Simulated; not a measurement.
# LiH2N (P-42_1m): what size, symmetry and threads cost in G0W0, part 3 of 3

Wanted: scaling of time and memory of G0W0 for LiH2N (P-42_1m), at one physical accuracy.

G0W0 on LDA, plane waves, PAW. Known limits of the many-body steps: not at the basis limit; coarse k mesh.

So far. Step 11 (128 atoms (4×2×2 cells), 1×2×1 mesh): The gap on the mesh goes from 3.29 eV to 5.36 eV, a correction of +2.07 eV. Between the two edge states, bare exchange in place of the xc potential would open the gap by 9.08 eV, and correlation takes back 7.01 eV.

### Step 12. 256 atoms (4×4×2 cells), 1×1×1 mesh

Contents of input.yaml:

```yaml
crystal:
  lattice:
    - [14.19851856, 0.0, 0.0]
    - [0.0, 14.19851856, 0.0]
    - [0.0, 0.0, 9.4954355]
  atoms:
    - { symbol: Li, position: [0.125, 0.125, 0.0] }
    - { symbol: Li, position: [0.0, 0.0, 0.0] }
    - { symbol: H, position: [0.039330346, 0.164330346, 0.3185599179] }
    - { symbol: H, position: [0.085669654, 0.039330346, 0.1814400821] }
    - { symbol: H, position: [0.210669654, 0.085669654, 0.3185599179] }
    - { symbol: H, position: [0.164330346, 0.210669654, 0.1814400821] }
    - { symbol: "N", position: [0.0, 0.125, 0.389254984] }
    - { symbol: "N", position: [0.125, 0.0, 0.110745016] }
    - { symbol: Li, position: [0.125, 0.125, 0.5] }
    - { symbol: Li, position: [0.0, 0.0, 0.5] }
    - { symbol: H, position: [0.039330346, 0.164330346, 0.8185599179] }
    - { symbol: H, position: [0.085669654, 0.039330346, 0.6814400821] }
    - { symbol: H, position: [0.210669654, 0.085669654, 0.8185599179] }
    - { symbol: H, position: [0.164330346, 0.210669654, 0.6814400821] }
    - { symbol: "N", position: [0.0, 0.125, 0.889254984] }
    - { symbol: "N", position: [0.125, 0.0, 0.610745016] }
    - { symbol: Li, position: [0.125, 0.375, 0.0] }
    - { symbol: Li, position: [0.0, 0.25, 0.0] }
    - { symbol: H, position: [0.039330346, 0.414330346, 0.3185599179] }
    - { symbol: H, position: [0.085669654, 0.289330346, 0.1814400821] }
    - { symbol: H, position: [0.210669654, 0.335669654, 0.3185599179] }
    - { symbol: H, position: [0.164330346, 0.460669654, 0.1814400821] }
    - { symbol: "N", position: [0.0, 0.375, 0.389254984] }
    - { symbol: "N", position: [0.125, 0.25, 0.110745016] }
    - { symbol: Li, position: [0.125, 0.375, 0.5] }
    - { symbol: Li, position: [0.0, 0.25, 0.5] }
    - { symbol: H, position: [0.039330346, 0.414330346, 0.8185599179] }
    - { symbol: H, position: [0.085669654, 0.289330346, 0.6814400821] }
    - { symbol: H, position: [0.210669654, 0.335669654, 0.8185599179] }
    - { symbol: H, position: [0.164330346, 0.460669654, 0.6814400821] }
    - { symbol: "N", position: [0.0, 0.375, 0.889254984] }
    - { symbol: "N", position: [0.125, 0.25, 0.610745016] }
    - { symbol: Li, position: [0.125, 0.625, 0.0] }
    - { symbol: Li, position: [0.0, 0.5, 0.0] }
    - { symbol: H, position: [0.039330346, 0.664330346, 0.3185599179] }
    - { symbol: H, position: [0.085669654, 0.539330346, 0.1814400821] }
    - { symbol: H, position: [0.210669654, 0.585669654, 0.3185599179] }
    - { symbol: H, position: [0.164330346, 0.710669654, 0.1814400821] }
    - { symbol: "N", position: [0.0, 0.625, 0.389254984] }
    - { symbol: "N", position: [0.125, 0.5, 0.110745016] }
    - { symbol: Li, position: [0.125, 0.625, 0.5] }
    - { symbol: Li, position: [0.0, 0.5, 0.5] }
    - { symbol: H, position: [0.039330346, 0.664330346, 0.8185599179] }
    - { symbol: H, position: [0.085669654, 0.539330346, 0.6814400821] }
    - { symbol: H, position: [0.210669654, 0.585669654, 0.8185599179] }
    - { symbol: H, position: [0.164330346, 0.710669654, 0.6814400821] }
    - { symbol: "N", position: [0.0, 0.625, 0.889254984] }
    - { symbol: "N", position: [0.125, 0.5, 0.610745016] }
    - { symbol: Li, position: [0.125, 0.875, 0.0] }
    - { symbol: Li, position: [0.0, 0.75, 0.0] }
    - { symbol: H, position: [0.039330346, 0.914330346, 0.3185599179] }
    - { symbol: H, position: [0.085669654, 0.789330346, 0.1814400821] }
    - { symbol: H, position: [0.210669654, 0.835669654, 0.3185599179] }
    - { symbol: H, position: [0.164330346, 0.960669654, 0.1814400821] }
    - { symbol: "N", position: [0.0, 0.875, 0.389254984] }
    - { symbol: "N", position: [0.125, 0.75, 0.110745016] }
    - { symbol: Li, position: [0.125, 0.875, 0.5] }
    - { symbol: Li, position: [0.0, 0.75, 0.5] }
    - { symbol: H, position: [0.039330346, 0.914330346, 0.8185599179] }
    - { symbol: H, position: [0.085669654, 0.789330346, 0.6814400821] }
    - { symbol: H, position: [0.210669654, 0.835669654, 0.8185599179] }
    - { symbol: H, position: [0.164330346, 0.960669654, 0.6814400821] }
    - { symbol: "N", position: [0.0, 0.875, 0.889254984] }
    - { symbol: "N", position: [0.125, 0.75, 0.610745016] }
    - { symbol: Li, position: [0.375, 0.125, 0.0] }
    - { symbol: Li, position: [0.25, 0.0, 0.0] }
    - { symbol: H, position: [0.289330346, 0.164330346, 0.3185599179] }
    - { symbol: H, position: [0.335669654, 0.039330346, 0.1814400821] }
    - { symbol: H, position: [0.460669654, 0.085669654, 0.3185599179] }
    - { symbol: H, position: [0.414330346, 0.210669654, 0.1814400821] }
    - { symbol: "N", position: [0.25, 0.125, 0.389254984] }
    - { symbol: "N", position: [0.375, 0.0, 0.110745016] }
    - { symbol: Li, position: [0.375, 0.125, 0.5] }
    - { symbol: Li, position: [0.25, 0.0, 0.5] }
    - { symbol: H, position: [0.289330346, 0.164330346, 0.8185599179] }
    - { symbol: H, position: [0.335669654, 0.039330346, 0.6814400821] }
    - { symbol: H, position: [0.460669654, 0.085669654, 0.8185599179] }
    - { symbol: H, position: [0.414330346, 0.210669654, 0.6814400821] }
    - { symbol: "N", position: [0.25, 0.125, 0.889254984] }
    - { symbol: "N", position: [0.375, 0.0, 0.610745016] }
    - { symbol: Li, position: [0.375, 0.375, 0.0] }
    - { symbol: Li, position: [0.25, 0.25, 0.0] }
    - { symbol: H, position: [0.289330346, 0.414330346, 0.3185599179] }
    - { symbol: H, position: [0.335669654, 0.289330346, 0.1814400821] }
    - { symbol: H, position: [0.460669654, 0.335669654, 0.3185599179] }
    - { symbol: H, position: [0.414330346, 0.460669654, 0.1814400821] }
    - { symbol: "N", position: [0.25, 0.375, 0.389254984] }
    - { symbol: "N", position: [0.375, 0.25, 0.110745016] }
    - { symbol: Li, position: [0.375, 0.375, 0.5] }
    - { symbol: Li, position: [0.25, 0.25, 0.5] }
    - { symbol: H, position: [0.289330346, 0.414330346, 0.8185599179] }
    - { symbol: H, position: [0.335669654, 0.289330346, 0.6814400821] }
    - { symbol: H, position: [0.460669654, 0.335669654, 0.8185599179] }
    - { symbol: H, position: [0.414330346, 0.460669654, 0.6814400821] }
    - { symbol: "N", position: [0.25, 0.375, 0.889254984] }
    - { symbol: "N", position: [0.375, 0.25, 0.610745016] }
    - { symbol: Li, position: [0.375, 0.625, 0.0] }
    - { symbol: Li, position: [0.25, 0.5, 0.0] }
    - { symbol: H, position: [0.289330346, 0.664330346, 0.3185599179] }
    - { symbol: H, position: [0.335669654, 0.539330346, 0.1814400821] }
    - { symbol: H, position: [0.460669654, 0.585669654, 0.3185599179] }
    - { symbol: H, position: [0.414330346, 0.710669654, 0.1814400821] }
    - { symbol: "N", position: [0.25, 0.625, 0.389254984] }
    - { symbol: "N", position: [0.375, 0.5, 0.110745016] }
    - { symbol: Li, position: [0.375, 0.625, 0.5] }
    - { symbol: Li, position: [0.25, 0.5, 0.5] }
    - { symbol: H, position: [0.289330346, 0.664330346, 0.8185599179] }
    - { symbol: H, position: [0.335669654, 0.539330346, 0.6814400821] }
    - { symbol: H, position: [0.460669654, 0.585669654, 0.8185599179] }
    - { symbol: H, position: [0.414330346, 0.710669654, 0.6814400821] }
    - { symbol: "N", position: [0.25, 0.625, 0.889254984] }
    - { symbol: "N", position: [0.375, 0.5, 0.610745016] }
    - { symbol: Li, position: [0.375, 0.875, 0.0] }
    - { symbol: Li, position: [0.25, 0.75, 0.0] }
    - { symbol: H, position: [0.289330346, 0.914330346, 0.3185599179] }
    - { symbol: H, position: [0.335669654, 0.789330346, 0.1814400821] }
    - { symbol: H, position: [0.460669654, 0.835669654, 0.3185599179] }
    - { symbol: H, position: [0.414330346, 0.960669654, 0.1814400821] }
    - { symbol: "N", position: [0.25, 0.875, 0.389254984] }
    - { symbol: "N", position: [0.375, 0.75, 0.110745016] }
    - { symbol: Li, position: [0.375, 0.875, 0.5] }
    - { symbol: Li, position: [0.25, 0.75, 0.5] }
    - { symbol: H, position: [0.289330346, 0.914330346, 0.8185599179] }
    - { symbol: H, position: [0.335669654, 0.789330346, 0.6814400821] }
    - { symbol: H, position: [0.460669654, 0.835669654, 0.8185599179] }
    - { symbol: H, position: [0.414330346, 0.960669654, 0.6814400821] }
    - { symbol: "N", position: [0.25, 0.875, 0.889254984] }
    - { symbol: "N", position: [0.375, 0.75, 0.610745016] }
    - { symbol: Li, position: [0.625, 0.125, 0.0] }
    - { symbol: Li, position: [0.5, 0.0, 0.0] }
    - { symbol: H, position: [0.539330346, 0.164330346, 0.3185599179] }
    - { symbol: H, position: [0.585669654, 0.039330346, 0.1814400821] }
    - { symbol: H, position: [0.710669654, 0.085669654, 0.3185599179] }
    - { symbol: H, position: [0.664330346, 0.210669654, 0.1814400821] }
    - { symbol: "N", position: [0.5, 0.125, 0.389254984] }
    - { symbol: "N", position: [0.625, 0.0, 0.110745016] }
    - { symbol: Li, position: [0.625, 0.125, 0.5] }
    - { symbol: Li, position: [0.5, 0.0, 0.5] }
    - { symbol: H, position: [0.539330346, 0.164330346, 0.8185599179] }
    - { symbol: H, position: [0.585669654, 0.039330346, 0.6814400821] }
    - { symbol: H, position: [0.710669654, 0.085669654, 0.8185599179] }
    - { symbol: H, position: [0.664330346, 0.210669654, 0.6814400821] }
    - { symbol: "N", position: [0.5, 0.125, 0.889254984] }
    - { symbol: "N", position: [0.625, 0.0, 0.610745016] }
    - { symbol: Li, position: [0.625, 0.375, 0.0] }
    - { symbol: Li, position: [0.5, 0.25, 0.0] }
    - { symbol: H, position: [0.539330346, 0.414330346, 0.3185599179] }
    - { symbol: H, position: [0.585669654, 0.289330346, 0.1814400821] }
    - { symbol: H, position: [0.710669654, 0.335669654, 0.3185599179] }
    - { symbol: H, position: [0.664330346, 0.460669654, 0.1814400821] }
    - { symbol: "N", position: [0.5, 0.375, 0.389254984] }
    - { symbol: "N", position: [0.625, 0.25, 0.110745016] }
    - { symbol: Li, position: [0.625, 0.375, 0.5] }
    - { symbol: Li, position: [0.5, 0.25, 0.5] }
    - { symbol: H, position: [0.539330346, 0.414330346, 0.8185599179] }
    - { symbol: H, position: [0.585669654, 0.289330346, 0.6814400821] }
    - { symbol: H, position: [0.710669654, 0.335669654, 0.8185599179] }
    - { symbol: H, position: [0.664330346, 0.460669654, 0.6814400821] }
    - { symbol: "N", position: [0.5, 0.375, 0.889254984] }
    - { symbol: "N", position: [0.625, 0.25, 0.610745016] }
    - { symbol: Li, position: [0.625, 0.625, 0.0] }
    - { symbol: Li, position: [0.5, 0.5, 0.0] }
    - { symbol: H, position: [0.539330346, 0.664330346, 0.3185599179] }
    - { symbol: H, position: [0.585669654, 0.539330346, 0.1814400821] }
    - { symbol: H, position: [0.710669654, 0.585669654, 0.3185599179] }
    - { symbol: H, position: [0.664330346, 0.710669654, 0.1814400821] }
    - { symbol: "N", position: [0.5, 0.625, 0.389254984] }
    - { symbol: "N", position: [0.625, 0.5, 0.110745016] }
    - { symbol: Li, position: [0.625, 0.625, 0.5] }
    - { symbol: Li, position: [0.5, 0.5, 0.5] }
    - { symbol: H, position: [0.539330346, 0.664330346, 0.8185599179] }
    - { symbol: H, position: [0.585669654, 0.539330346, 0.6814400821] }
    - { symbol: H, position: [0.710669654, 0.585669654, 0.8185599179] }
    - { symbol: H, position: [0.664330346, 0.710669654, 0.6814400821] }
    - { symbol: "N", position: [0.5, 0.625, 0.889254984] }
    - { symbol: "N", position: [0.625, 0.5, 0.610745016] }
    - { symbol: Li, position: [0.625, 0.875, 0.0] }
    - { symbol: Li, position: [0.5, 0.75, 0.0] }
    - { symbol: H, position: [0.539330346, 0.914330346, 0.3185599179] }
    - { symbol: H, position: [0.585669654, 0.789330346, 0.1814400821] }
    - { symbol: H, position: [0.710669654, 0.835669654, 0.3185599179] }
    - { symbol: H, position: [0.664330346, 0.960669654, 0.1814400821] }
    - { symbol: "N", position: [0.5, 0.875, 0.389254984] }
    - { symbol: "N", position: [0.625, 0.75, 0.110745016] }
    - { symbol: Li, position: [0.625, 0.875, 0.5] }
    - { symbol: Li, position: [0.5, 0.75, 0.5] }
    - { symbol: H, position: [0.539330346, 0.914330346, 0.8185599179] }
    - { symbol: H, position: [0.585669654, 0.789330346, 0.6814400821] }
    - { symbol: H, position: [0.710669654, 0.835669654, 0.8185599179] }
    - { symbol: H, position: [0.664330346, 0.960669654, 0.6814400821] }
    - { symbol: "N", position: [0.5, 0.875, 0.889254984] }
    - { symbol: "N", position: [0.625, 0.75, 0.610745016] }
    - { symbol: Li, position: [0.875, 0.125, 0.0] }
    - { symbol: Li, position: [0.75, 0.0, 0.0] }
    - { symbol: H, position: [0.789330346, 0.164330346, 0.3185599179] }
    - { symbol: H, position: [0.835669654, 0.039330346, 0.1814400821] }
    - { symbol: H, position: [0.960669654, 0.085669654, 0.3185599179] }
    - { symbol: H, position: [0.914330346, 0.210669654, 0.1814400821] }
    - { symbol: "N", position: [0.75, 0.125, 0.389254984] }
    - { symbol: "N", position: [0.875, 0.0, 0.110745016] }
    - { symbol: Li, position: [0.875, 0.125, 0.5] }
    - { symbol: Li, position: [0.75, 0.0, 0.5] }
    - { symbol: H, position: [0.789330346, 0.164330346, 0.8185599179] }
    - { symbol: H, position: [0.835669654, 0.039330346, 0.6814400821] }
    - { symbol: H, position: [0.960669654, 0.085669654, 0.8185599179] }
    - { symbol: H, position: [0.914330346, 0.210669654, 0.6814400821] }
    - { symbol: "N", position: [0.75, 0.125, 0.889254984] }
    - { symbol: "N", position: [0.875, 0.0, 0.610745016] }
    - { symbol: Li, position: [0.875, 0.375, 0.0] }
    - { symbol: Li, position: [0.75, 0.25, 0.0] }
    - { symbol: H, position: [0.789330346, 0.414330346, 0.3185599179] }
    - { symbol: H, position: [0.835669654, 0.289330346, 0.1814400821] }
    - { symbol: H, position: [0.960669654, 0.335669654, 0.3185599179] }
    - { symbol: H, position: [0.914330346, 0.460669654, 0.1814400821] }
    - { symbol: "N", position: [0.75, 0.375, 0.389254984] }
    - { symbol: "N", position: [0.875, 0.25, 0.110745016] }
    - { symbol: Li, position: [0.875, 0.375, 0.5] }
    - { symbol: Li, position: [0.75, 0.25, 0.5] }
    - { symbol: H, position: [0.789330346, 0.414330346, 0.8185599179] }
    - { symbol: H, position: [0.835669654, 0.289330346, 0.6814400821] }
    - { symbol: H, position: [0.960669654, 0.335669654, 0.8185599179] }
    - { symbol: H, position: [0.914330346, 0.460669654, 0.6814400821] }
    - { symbol: "N", position: [0.75, 0.375, 0.889254984] }
    - { symbol: "N", position: [0.875, 0.25, 0.610745016] }
    - { symbol: Li, position: [0.875, 0.625, 0.0] }
    - { symbol: Li, position: [0.75, 0.5, 0.0] }
    - { symbol: H, position: [0.789330346, 0.664330346, 0.3185599179] }
    - { symbol: H, position: [0.835669654, 0.539330346, 0.1814400821] }
    - { symbol: H, position: [0.960669654, 0.585669654, 0.3185599179] }
    - { symbol: H, position: [0.914330346, 0.710669654, 0.1814400821] }
    - { symbol: "N", position: [0.75, 0.625, 0.389254984] }
    - { symbol: "N", position: [0.875, 0.5, 0.110745016] }
    - { symbol: Li, position: [0.875, 0.625, 0.5] }
    - { symbol: Li, position: [0.75, 0.5, 0.5] }
    - { symbol: H, position: [0.789330346, 0.664330346, 0.8185599179] }
    - { symbol: H, position: [0.835669654, 0.539330346, 0.6814400821] }
    - { symbol: H, position: [0.960669654, 0.585669654, 0.8185599179] }
    - { symbol: H, position: [0.914330346, 0.710669654, 0.6814400821] }
    - { symbol: "N", position: [0.75, 0.625, 0.889254984] }
    - { symbol: "N", position: [0.875, 0.5, 0.610745016] }
    - { symbol: Li, position: [0.875, 0.875, 0.0] }
    - { symbol: Li, position: [0.75, 0.75, 0.0] }
    - { symbol: H, position: [0.789330346, 0.914330346, 0.3185599179] }
    - { symbol: H, position: [0.835669654, 0.789330346, 0.1814400821] }
    - { symbol: H, position: [0.960669654, 0.835669654, 0.3185599179] }
    - { symbol: H, position: [0.914330346, 0.960669654, 0.1814400821] }
    - { symbol: "N", position: [0.75, 0.875, 0.389254984] }
    - { symbol: "N", position: [0.875, 0.75, 0.110745016] }
    - { symbol: Li, position: [0.875, 0.875, 0.5] }
    - { symbol: Li, position: [0.75, 0.75, 0.5] }
    - { symbol: H, position: [0.789330346, 0.914330346, 0.8185599179] }
    - { symbol: H, position: [0.835669654, 0.789330346, 0.6814400821] }
    - { symbol: H, position: [0.960669654, 0.835669654, 0.8185599179] }
    - { symbol: H, position: [0.914330346, 0.960669654, 0.6814400821] }
    - { symbol: "N", position: [0.75, 0.875, 0.889254984] }
    - { symbol: "N", position: [0.875, 0.75, 0.610745016] }
kpoints:
  mp_grid: { grid: [1, 1, 1] }
hamiltonian:
  xc: lda
scf:
  occupations: { method: fixed }
gw:
  n_empty_bands: 2016
  ecut_chi: 60.0
  qp_bands: [v1, c1]
  qp_kpoints: band_edges
  screening: { model: contour_deformation }
```

Command:

```sh
> dft run input.yaml --threads 16 --pin off --max-ram 36864MiB --backend cpu --events-out ev --progress --plain --runs-dir out
```

Wall time 5.2 min (16 threads of Arm Neoverse V2, shared host); peak memory 19 GiB; 80 min of CPU time.

This step gave:

```
bands summed                                 : 2336
RPA ε∞ on this mesh (eigenvalues)            : 2.792, 2.972, 2.972
plane waves in the screening matrix          : 1955
G0W0 gap on the mesh                         : 5.362 eV
k of the valence top                         : 0, 0, 0
k of the conduction bottom                   : 0, 0, 0
starting gap on the mesh                     : 3.293 eV
least direct G0W0 gap on the computed points : 5.362 eV
```

The gap on the mesh goes from 3.29 eV to 5.36 eV, a correction of +2.07 eV. Between the two edge states, bare exchange in place of the xc potential would open the gap by 9.08 eV, and correlation takes back 7.01 eV.

### Step 13. The runs together

A supercell on the folded mesh samples the same points as the primitive cell, so the gap should stay. Times are wall times on shared hardware, named with each run.

| run | mesh | irreducible k | bands | screening plane waves | threads | gap (eV) | time | CPU time | host memory (GiB) |
| --- | --- | --- | --- | --- | --- | --- | --- | --- | --- |
| 8 atoms (1×1×1 cells) | 4×4×2 | 12 | 73 | 65 | 16 | 5.360 | 1.4 s | 13 s | 0.56 |
| no symmetry | 4×4×2 | 20 | 73 | 65 | 16 | 5.360 | 2.6 s | 27 s | 0.68 |
| 1 thread | 4×4×2 | 12 | 73 | 65 | 1 | 5.360 | 8.5 s | 8.5 s | 0.28 |
| 2 threads | 4×4×2 | 12 | 73 | 65 | 2 | 5.360 | 5 s | 9.1 s | 0.30 |
| 4 threads | 4×4×2 | 12 | 73 | 65 | 4 | 5.360 | 2.6 s | 9.1 s | 0.35 |
| 8 threads | 4×4×2 | 12 | 73 | 65 | 8 | 5.360 | 1.7 s | 10 s | 0.45 |
| 16 atoms (2×1×1 cells) | 2×4×2 | 12 | 146 | 129 | 16 | 5.361 | 4.8 s | 59 s | 1.6 |
| 32 atoms (2×2×1 cells) | 2×2×2 | 6 | 292 | 257 | 16 | 5.360 | 9.1 s | 1.9 min | 2.2 |
| 64 atoms (2×2×2 cells) | 2×2×1 | 3 | 584 | 511 | 16 | 5.361 | 25 s | 5.1 min | 3.9 |
| 128 atoms (4×2×2 cells) | 1×2×1 | 2 | 1168 | 991 | 16 | 5.362 | 1.9 min | 23 min | 11 |
| 256 atoms (4×4×2 cells) | 1×1×1 | 1 | 2336 | 1955 | 16 | 5.362 | 5.2 min | 80 min | 19 |

### Step 14. Outcome

| Item | Value |
| --- | --- |
| 8 atoms (1×1×1 cells) | 1.4 s, gap 5.36 eV |
| no symmetry | 2.6 s, gap 5.36 eV |
| 1 thread | 8.5 s, gap 5.36 eV |
| 2 threads | 5 s, gap 5.36 eV |
| 4 threads | 2.6 s, gap 5.36 eV |
| 8 threads | 1.7 s, gap 5.36 eV |
| 16 atoms (2×1×1 cells) | 4.8 s, gap 5.36 eV |
| 32 atoms (2×2×1 cells) | 9.1 s, gap 5.36 eV |
| 64 atoms (2×2×2 cells) | 25 s, gap 5.36 eV |
| 128 atoms (4×2×2 cells) | 1.9 min, gap 5.36 eV |
| 256 atoms (4×4×2 cells) | 5.2 min, gap 5.36 eV |

From 8 to 256 atoms the gap stays within 0.002 eV, while the time grows 227-fold. Over the last step it grows as about the power 1.4 of the size; fewer k points offset part of the fourth-power cost of the screening. Without symmetry the mesh holds 20 points in place of 12, the time changes by less than twofold and the gap changes by −0.0003 eV. Going from 1 to 16 threads speeds the run 6.2-fold, an efficiency of about 39 %. The host was shared, so single times are good to a factor of about two.

[Paths, hosts, dates, memory and timing lines, banners, echoed tables and standing remarks are left out of the program output.]

[Logs are printed without paths, hosts, clocks, repeated set-up lines and the standing remarks that a program may print on its own settings, such as how far it seeks lower states.]

[Runs of the session that timed out or met a known fault of the program may be left out.]

[Cells called generated may have been cut or substituted from an entry of the Crystallography Open Database or the Materials Project.]

[Hosts, paths, dates, database ids (printed as entryN), source tags and the programs' standing remarks are cut or masked in the printed files.]
